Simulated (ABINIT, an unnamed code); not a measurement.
**AlN (P6_3mc): elastic constants by linear response**

How stiff is AlN (P6_3mc), and how do its ions respond?

Program: ABINIT 10.8.3. Level of theory: DFT LDA, scalar-relativistic, plane waves, PseudoDojo norm-conserving pseudopotentials. Results are calculated unless marked as measured.

This is a report of a sequence of runs, with most program output left out.

The database entry behind the starting cell differs from later determinations by our own check (inner coordinate u about 0.002 short), so it need not match the best structure at ambient conditions.

## 1. Starting point

Symmetry: P6_3mc, No. 186, hexagonal system. Conventional cell: a = 3.113 Å, b = 3.113 Å, c = 4.981 Å, α = 90.00°, β = 90.00°, γ = 120.00°. Nearest to Al lie 4 N at 1.89 Å. Nearest to N lie 4 Al at 1.89 Å. Farther neighbours and most contacts between anions are not listed.

As a file:

```xyz
4
Lattice="3.1130 0.0000 0.0000 -1.5565 2.6959 0.0000 0.0000 0.0000 4.9810" Properties=species:S:1:pos:R:3 pbc="T T T"
Al    0.0000    1.7973    0.0000
Al    1.5565    0.8986    2.4905
N     0.0000    1.7973    1.8928
N     1.5565    0.8986    4.3833
```

## 2. A probe with smearing

A first run with smearing and empty bands tells whether the crystal has a gap, which decides between fixed occupations and smearing later on.

The database cell was scaled to 100 % of its volume, and the volume is held; all results are those of this cell.

File probe.abi:

```
# ground state
tolvrs 1.0d-08
prtden 1
prtwf 1

# basis, mesh and filling
ecut 51.0
ecutsm 3.0
ngkpt 6 6 4
nshiftk 1
shiftk 0.0 0.0 0.0
istwfk *1
occopt 7
tsmear 0.005
nband 14
nstep 100
diemac 9.0
prtebands 0
prtgsr 0
useylm 1

# cell and atoms
acell 3*1.0 Angstrom
rprim 
    3.112999999 0.0 0.0
    -1.556499999 2.695937081 0.0
    0.0 0.0 4.981
ntypat 2
znucl 13 7
natom 4
typat 1 1 2 2
xred 
    1/3 2/3 0.0
    2/3 1/3 0.5
    1/3 2/3 0.3800000000
    2/3 1/3 0.8800000000
pp_dirpath "./pseudo"
pseudos "Al.upf, N.upf"
```

Command:

```
$ OMP_NUM_THREADS=1 mpirun -n 8 abinit probe.abi > probe.log
```

Read from the output:

```
volume per atom   : 10.45 Å³
pressure          : -5.831 GPa
gap on the k-mesh : 4.255 eV
```

A gap of 4.3 eV opens on this mesh, so the crystal is taken as an insulator.

## 3. Relaxing the cell and atoms

The volume is held at its measured value; what symmetry leaves free is relaxed.

File relax.abi:

```
# relaxation
ionmov 2
optcell 3
dilatmx 1.08
ntime 40
tolmxf 1.0d-05
tolvrs 1.0d-14
prtwf 0
prtden 0
chksymtnons 0

# basis, mesh and filling
ecut 51.0
ecutsm 3.0
ngkpt 9 9 4
nshiftk 1
shiftk 0.0 0.0 0.0
istwfk *1
occopt 1
nband 8
nstep 100
diemac 9.0
prtebands 0
prtgsr 0
useylm 1

# cell and atoms
acell 3*1.0 Angstrom
rprim 
    3.112999999 0.0 0.0
    -1.556499999 2.695937081 0.0
    0.0 0.0 4.981
ntypat 2
znucl 13 7
natom 4
typat 1 1 2 2
xred 
    1/3 2/3 0.0
    2/3 1/3 0.5
    1/3 2/3 0.3800000000
    2/3 1/3 0.8800000000
pp_dirpath "./pseudo"
pseudos "Al.upf, N.upf"
```

Command:

```
$ OMP_NUM_THREADS=1 mpirun -n 8 abinit relax.abi > relax.log
```

Step by step:

| step | energy less that of the first step (eV) | largest force (eV/Å) | volume (Å³) |
| --- | --- | --- | --- |
| 1 | 0.0000 | 0.1141 | 41.80 |
| 2 | -0.0008 | 0.0641 | 41.80 |
| 3 | -0.0011 | 0.0144 | 41.80 |
| 4 | -0.0011 | 0.0101 | 41.80 |
| 5 | -0.0011 | 0.0015 | 41.80 |
| 6 | -0.0011 | 0.0006 | 41.80 |
| 7 | -0.0011 | 0.0000 | 41.80 |

| conventional cell, symmetrised | before | after | change |
| --- | --- | --- | --- |
| a (Å) | 3.113 | 3.111 | -0.1 % |
| b (Å) | 3.113 | 3.111 | -0.1 % |
| c (Å) | 4.981 | 4.988 | +0.1 % |
| volume (Å³/atom) | 10.45 | 10.45 | -0.0 % |

Final coordinates:

```xyz
4
Lattice="3.1107 0.0000 0.0000 -1.5554 2.6940 0.0000 0.0000 0.0000 4.9883" Properties=species:S:1:pos:R:3 pbc="T T T"
Al    0.0000    1.7960   -0.0036
Al    1.5554    0.8980    2.4906
N     0.0000    1.7960    1.8991
N     1.5554    0.8980    4.3933
```

Read from the output:

* pressure: -5.841 GPa

The volume changes by +0.0 % in this run and stands +0.0 % from the first cell.

## 4. Ground state

First-order wavefunctions inherit every error of the ground state, hence the very tight tolvrs. The mesh is shifted off Γ, since shifted meshes converge sums over the zone faster. ecutsm smooths the kinetic energy at the cutoff, which the strain response needs since the basis changes with the cell.

File gs.abi:

```
# ground state
tolvrs 1.0d-16
prtden 1
prtwf 1

# basis, mesh and filling
ecut 51.0
ecutsm 3.0
ngkpt 9 9 4
nshiftk 1
shiftk 0.0 0.0 0.5
istwfk *1
occopt 1
nband 8
nstep 100
diemac 9.0
prtebands 0
prtgsr 0
useylm 1

# cell and atoms
acell 3*1.0 Angstrom
rprim 
    3.110720837 0.0 0.0
    -1.555360418 2.693963269 0.0
    0.0 0.0 4.988301639
ntypat 2
znucl 13 7
natom 4
typat 1 1 2 2
xred 
    1/3 2/3 -0.0007202130
    2/3 1/3 0.4992797870
    1/3 2/3 0.3807202130
    2/3 1/3 0.8807202130
pp_dirpath "./pseudo"
pseudos "Al.upf, N.upf"
```

Command:

```
$ OMP_NUM_THREADS=1 mpirun -n 8 abinit gs.abi > gs.log
```

This step gave:

```
pressure : -5.840 GPa
```

The cell stands at -5.8 GPa, so the frequencies below are those of a cell under stress.

## 5. The gap at rest

Empty bands on the ground state's density check that the gap assumed so far is there in this cell.

File gap.abi:

```
# empty bands on the ground state's density
iscf -2
getden_filepath "gso_DEN"
tolwfr 1.0d-12
nbdbuf 2
prtwf 0

# basis, mesh and filling
ecut 51.0
ecutsm 3.0
ngkpt 9 9 4
nshiftk 1
shiftk 0.0 0.0 0.0
istwfk *1
occopt 1
nband 12
nstep 100
diemac 9.0
prtebands 0
prtgsr 0
useylm 1

# cell and atoms
acell 3*1.0 Angstrom
rprim 
    3.110720837 0.0 0.0
    -1.555360418 2.693963269 0.0
    0.0 0.0 4.988301639
ntypat 2
znucl 13 7
natom 4
typat 1 1 2 2
xred 
    1/3 2/3 -0.0007202130
    2/3 1/3 0.4992797870
    1/3 2/3 0.3807202130
    2/3 1/3 0.8807202130
pp_dirpath "./pseudo"
pseudos "Al.upf, N.upf"
```

Command:

```
$ OMP_NUM_THREADS=1 mpirun -n 8 abinit gap.abi > gap.log
```

This step gave:

- gap on the k-mesh: 4.240 eV

In this cell the gap on the mesh is 4.2 eV, direct, so fixed occupations hold.

## 6. Linear response at Γ

The derivative of the wavefunctions by k comes first, since the response to a field is built on it; then the field and the displacements that symmetry doesn't supply are solved at q = 0. Strain perturbations add the elastic and piezoelectric tensors.

It reads the wavefunctions written in step 4.

File dfpt_gamma.abi:

```
ndtset 2

# common to the responses
getwfk_filepath "gso_WFK"
kptopt 2
nqpt 1
qpt 0.0 0.0 0.0
asr 0
chneut 0

# d/dk
rfelfd1 2
rfdir1 1 1 1
iscf1 -3
tolwfr1 1.0d-20

# displacements, field, strain
rfphon2 1
rfatpol2 1 4
rfdir2 1 1 1
rfelfd2 3
getddk2 1
rfstrs2 3
tolvrs2 1.0d-10
prtwf2 0

# basis, mesh and filling
ecut 51.0
ecutsm 3.0
ngkpt 9 9 4
nshiftk 1
shiftk 0.0 0.0 0.5
istwfk *1
occopt 1
nband 8
nstep 100
diemac 9.0
prtebands 0
prtgsr 0
useylm 1

# cell and atoms
acell 3*1.0 Angstrom
rprim 
    3.110720837 0.0 0.0
    -1.555360418 2.693963269 0.0
    0.0 0.0 4.988301639
ntypat 2
znucl 13 7
natom 4
typat 1 1 2 2
xred 
    1/3 2/3 -0.0007202130
    2/3 1/3 0.4992797870
    1/3 2/3 0.3807202130
    2/3 1/3 0.8807202130
pp_dirpath "./pseudo"
pseudos "Al.upf, N.upf"
```

Command:

```
$ OMP_NUM_THREADS=1 mpirun -n 8 abinit dfpt_gamma.abi > dfpt_gamma.log
```

Read from the output:

```yaml
miss_of_the_charge_sum_rule: 0.001188 e
largest_acoustic_frequency_at_the_zone_centre_before_the_sum_rule: 0.34 cm⁻¹
highest_optical_zone_centre_mode_no_lo_to_term: 712.8 cm⁻¹
lowest_optical_zone_centre_mode: 241.5 cm⁻¹
mean_high_frequency_dielectric_constant: 4.474
largest_born_charge_in_size_third_of_the_trace: 2.566 e
```

Born charge (rows field, columns displacement), before the sum rule (e), principal values of the symmetric part by kind of site:

| atom | atoms with these values | low | middle | high | mean |
| --- | --- | --- | --- | --- | --- |
| Al1 | 2 | 2.51 | 2.51 | 2.67 | 2.57 |
| N3 | 2 | -2.67 | -2.51 | -2.51 | -2.57 |

In full for N3:

```
-2.51  0.00  0.00
 0.00 -2.51  0.00
 0.00  0.00 -2.67
```

High-frequency dielectric tensor:

```
4.40 0.00 0.00
0.00 4.40 0.00
0.00 0.00 4.62
```

The acoustic modes at Γ come out as far as 0.3 cm⁻¹ from zero, where they should vanish, a small numerical error; the Born charges miss their sum rule by 0.0012 e, which is good.

## 7. Zone-centre analysis

anaddb reads the merged derivatives, imposes the acoustic sum rule and charge neutrality, and adds the LO-TO term along chosen directions. Relaxed-ion constants follow from the clamped ones, the internal strain and the force constants.

File anaddb.abi:

```
ddb_filepath "gamma_DDB"
output_file "anaddb.abo"
outdata_prefix "anaddb"
asr 1
chneut 1
enunit 2
eivec 1
nph1l 1
qph1l 0.0 0.0 0.0 1.0
dieflag 3
nph2l 3
qph2l 
    1.0 0.0 0.0 0.0
    0.0 0.0 1.0 0.0
    1.0 1.0 1.0 0.0
elaflag 3
instrflag 1
piezoflag 3
```

File mrgddb.in:

```
gamma_DDB
merged
2
dfpt_gammao_DS2_DDB
gso_DDB
```

Command:

```
$ mrgddb < mrgddb.in > mrgddb.log
$ OMP_NUM_THREADS=1 anaddb anaddb.abi > anaddb.log
```

This step gave:

```yaml
mean_static_dielectric_constant: 8.669
highest_mode_moved_by_the_lo_to_term: 891.5 cm⁻¹
```

No LO-TO term; unit eigenvectors of the mass-weighted matrix, from anaddb's displacements. Modes at Γ, with each element's share of the kinetic energy:

| mode | frequency (cm⁻¹) | Al % | N % |
| --- | --- | --- | --- |
| 1 | 0.0 | 66 | 34 |
| 2 | 0.0 | 66 | 34 |
| 3 | 0.0 | 66 | 34 |
| 4 | 241.5 | 71 | 29 |
| 5 | 241.5 | 71 | 29 |
| 6 | 539.0 | 100 | 0 |
| 7 | 600.2 | 34 | 66 |
| 8 | 640.8 | 29 | 71 |
| 9 | 640.8 | 29 | 71 |
| 10 | 654.6 | 34 | 66 |
| 11 | 654.6 | 34 | 66 |
| 12 | 712.8 | 0 | 100 |

Displacements in mode 5 (241.5 cm⁻¹), the largest set to 1:
```
Al1  1.00 -0.84  0.00
Al2 -1.00  0.84  0.00
N3  -0.88  0.73  0.00
N4   0.88 -0.73  0.00
```

Displacements in mode 9 (640.8 cm⁻¹), the largest set to 1:
```
Al1  0.46 -0.39  0.00
Al2 -0.46  0.39  0.00
N3   1.00 -0.85  0.00
N4  -1.00  0.85  0.00
```

Static dielectric tensor (ions relaxed, fixed cell):

```
8.17 0.00 0.00
0.00 8.17 0.00
0.00 0.00 9.67
```

C, clamped ions (GPa):

```
436.3  87.0  53.0   0.0   0.0   0.0
 87.0 436.3  53.0   0.0   0.0   0.0
 53.0  53.0 431.7   0.0   0.0   0.0
  0.0   0.0   0.0 128.2   0.0   0.0
  0.0   0.0   0.0   0.0 128.2   0.0
  0.0   0.0   0.0   0.0   0.0 174.6
```

C, relaxed ions (GPa):

```
374.4 117.6  87.6   0.0   0.0   0.0
117.6 374.4  87.6   0.0   0.0   0.0
 87.6  87.6 355.3   0.0   0.0   0.0
  0.0   0.0   0.0 116.0   0.0   0.0
  0.0   0.0   0.0   0.0 116.0   0.0
  0.0   0.0   0.0   0.0   0.0 128.4
```

Piezoelectric e, clamped ions (C/m²). Tensor:

| field along | xx | yy | zz | yz | xz | xy |
| --- | --- | --- | --- | --- | --- | --- |
| x | 0 | 0 | 0 | 0 | 0.3262 | 0 |
| y | 0 | 0 | 0 | 0.3262 | 0 | 0 |
| z | 0.2519 | 0.2519 | -0.3886 | 0 | 0 | 0 |

Piezoelectric e, relaxed ions (C/m²). Tensor:

| field along | xx | yy | zz | yz | xz | xy |
| --- | --- | --- | --- | --- | --- | --- |
| x | 0 | 0 | 0 | 0 | -0.311 | 0 |
| y | 0 | 0 | 0 | -0.311 | 0 | 0 |
| z | -0.5855 | -0.5855 | 1.462 | 0 | 0 | 0 |

Under pressure the printed tensor differs from the slope of stress against strain: the pressure of -5.8 GPa has been added to the upper 3×3 block of the two tables of C.

The rule moves no optical mode by more than 0.1 cm⁻¹.

## 8. Finite strains in the unnamed code

Finite strains of the cell give the same constants by another road.

This step: DFT LDA, scalar-relativistic, plane waves, PseudoDojo norm-conserving pseudopotentials (unnamed code).

File input.yaml:

```yaml
crystal:
  lattice:
    - [3.110720837, 0.0, 0.0]
    - [-1.5553604182, 2.693963269, 0.0]
    - [0.0, 0.0, 4.9883016391]
  atoms:
    - { symbol: Al, position: [0.3333333333, 0.6666666667, -0.000720213] }
    - { symbol: Al, position: [0.6666666667, 0.3333333333, 0.499279787] }
    - { symbol: "N", position: [0.3333333333, 0.6666666667, 0.380720213] }
    - { symbol: "N", position: [0.6666666667, 0.3333333333, 0.880720213] }
kpoints:
  mp_grid: { grid: [9, 9, 4] }
hamiltonian:
  xc: lda
  pseudopotentials: { kind: nc, accuracy: standard }
scf:
  occupations: { method: fixed }
output:
  forces: true
  stress: true
  eigenvalues: true
basis:
  ecutwfc: 1387.781
elastic:
  mode: relaxed_ion
```

Command:

```
$ dft run input.yaml --threads 8 --pin off --max-ram 16384MiB --backend cpu --events-out ev --progress --plain --runs-dir out
```

Run time: 2.4 min. Hardware: 8 threads; peak memory 0.64 GiB; 18 min of CPU time.

Numbers from this step:

```
pressure : -5.842 GPa
```

The Voigt bulk modulus by finite strains is 187.8 GPa.

## 9. Side by side

The two runs side by side; ABINIT's constants with the pressure of -5.8 GPa added to the upper 3×3 block. Further quantities:

| quantity | ABINIT | unnamed code |
| --- | --- | --- |
| C11 (GPa) | 374.4 | 374.4 |
| C12 (GPa) | 117.6 | 117.6 |
| C13 (GPa) | 87.6 | 87.6 |
| C22 (GPa) | 374.4 | 374.4 |
| C23 (GPa) | 87.6 | 87.6 |
| C33 (GPa) | 355.3 | 355.3 |
| C44 (GPa) | 116 | 116 |
| C55 (GPa) | 116 | 116 |
| C66 (GPa) | 128.4 | 128.4 |

## 10. Results

```yaml
space_group_after_relaxation: P6_3mc
volume_per_atom: 10.5 Å³
highest_optical_zone_centre_mode_no_lo_to_term: 712.8 cm⁻¹
lowest_optical_zone_centre_mode: 241.5 cm⁻¹
highest_mode_moved_by_the_lo_to_term: 891.5 cm⁻¹
mean_high_frequency_dielectric_constant: 4.47
largest_born_charge_in_size_third_of_the_trace: 2.57 e
mean_static_dielectric_constant: 8.67
c11_c33_c44_c12_relaxed_ions: 374.4, 355.3, 116.0, 117.6 GPa
imaginary_optical_modes_at_the_zone_centre_no_q_mesh_in_this_session: none
```

AlN (P6_3mc) has a bulk modulus of 187.7 GPa (Voigt mean, relaxed ions). Its largest piezoelectric constant is 1.5 C/m² in size. At the LDA level the optical modes of AlN (P6_3mc) at the zone centre (no LO-TO term) run from 242 to 713 cm⁻¹. All results are for a cell held at 100 % of the database volume, where the pressure is -5.8 GPa. Along the directions run, the highest mode that the macroscopic field moves lies at 892 cm⁻¹. Lattice motion raises the mean dielectric constant from 4.474 to 8.669. Letting the ions relax under strain lowers the stiffness by up to 76 GPa. Strain response and finite strains agree within 0.0 % of the largest constant. The Born charge of Al is 2.566 e against a formal charge of +3, somewhat under it. These are harmonic frequencies at zero temperature: anharmonic shifts and linewidths and thermal expansion are left out. The elastic constants are slopes of stress against strain: the pressure of -5.8 GPa has been added to the upper 3×3 block of the tensor that anaddb prints.

[Host names and launcher messages were left out of these logs when they were recorded.]

[Logs are printed without paths, hosts, clocks, repeated set-up lines and the standing remarks that a program may print on its own settings, such as how far it seeks lower states.]

[Hosts, paths, dates, database ids (printed as entryN), source tags and the programs' standing remarks are cut or masked in the printed files.]
